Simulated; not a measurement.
# Zr (P6_3/mmc, 2 atoms in the cell): stress along the axis against strain, fitted and tested on a withheld row

System: Zr (P6_3/mmc, 2 atoms in the cell), 2 Zr in the cell. From the study “Zr (P6_3/mmc, 2 atoms in the cell): modes against uniaxial strain along c”.

Method: DFT LDA, scalar-relativistic, plane waves, PAW; PAW set soft_1. Settings shared by all rows: cutoff 420 eV, 15×15×8 k-mesh. The PAW files were made for PBE; the program adapts parts of them to the functional of the run, but their partial waves stay those of PBE, an approximation that was not tested in this session. Only the zone centre was solved, so an instability at another wavevector cannot show here.

Stress is positive in compression; energies are extrapolated to zero smearing, and E0 is that at rest; the edges not held and the atoms are relaxed in each cell; all runs use 15×15×8 k points and Methfessel-Paxton smearing of 0.2 eV.

The table, with one value held back:

```
strain (%)  stress along the axis (GPa)
        -4                        5.210
        -3                        3.853
        -2                        2.505
        -1                        1.213
         0                        0.002
         1                       -1.115
         2                       -2.132
         3                            ?
         4                       -3.842
```

**Question.** Choose a law, fit it, and give the withheld stress along the axis (strain = 3 %).

**Law.** Hooke's law makes the stress proportional to the strain at first, and higher-order elasticity bends the line, so a cubic is fitted; stress is positive in compression. In symbols, σ = c0 + c1 x + c2 x² + c3 x³, x in %, with stress along the axis in GPa.

**Fit.** Least squares on 8 rows gives c0 = 0.010419, c1 = -1.1706, c2 = 0.042427 and c3 = 0.0024058.

```
strain (%)  computed      fit  computed − fit
        -4     5.210   5.2177         -0.0077
        -3     3.853   3.8391          0.0139
        -2     2.505   2.5021          0.0029
        -1     1.213   1.2210         -0.0080
         0     0.002   0.0104         -0.0084
         1    -1.115  -1.1153          0.0003
         2    -2.132  -2.1418          0.0098
         4    -3.842  -3.8392         -0.0028
```

The slope at zero strain gives a Young’s modulus of −100 c1 = 117 GPa along c.

**Prediction.** At strain = 3 % the law predicts -3.0546 GPa. The computed value is -3.050 GPa, 0.0046 above the prediction (0.1 % of it). The row lies between fitted rows, so this is an interpolation. The miss is smaller than the rms residual of the fit, 0.0079.

Wall times in the study that this comes from, which may hold more runs than are used here (LDA, Zr, 2 atoms, k-mesh 15×15×8, cutoff 420 eV), all on 4 threads of Arm Neoverse V1, shared host:

| run | runs | wall time |
| --- | --- | --- |
| cell relaxation | 10 | 5.8 to 12 s each |
| DFPT phonons | 9 | 17 to 19 s each |

[Logs are printed without paths, hosts, clocks, repeated set-up lines and the standing remarks that a program may print on its own settings, such as how far it seeks lower states.]

[Hosts, paths, dates, database ids (printed as entryN), source tags and the programs' standing remarks are cut or masked in the printed files.]
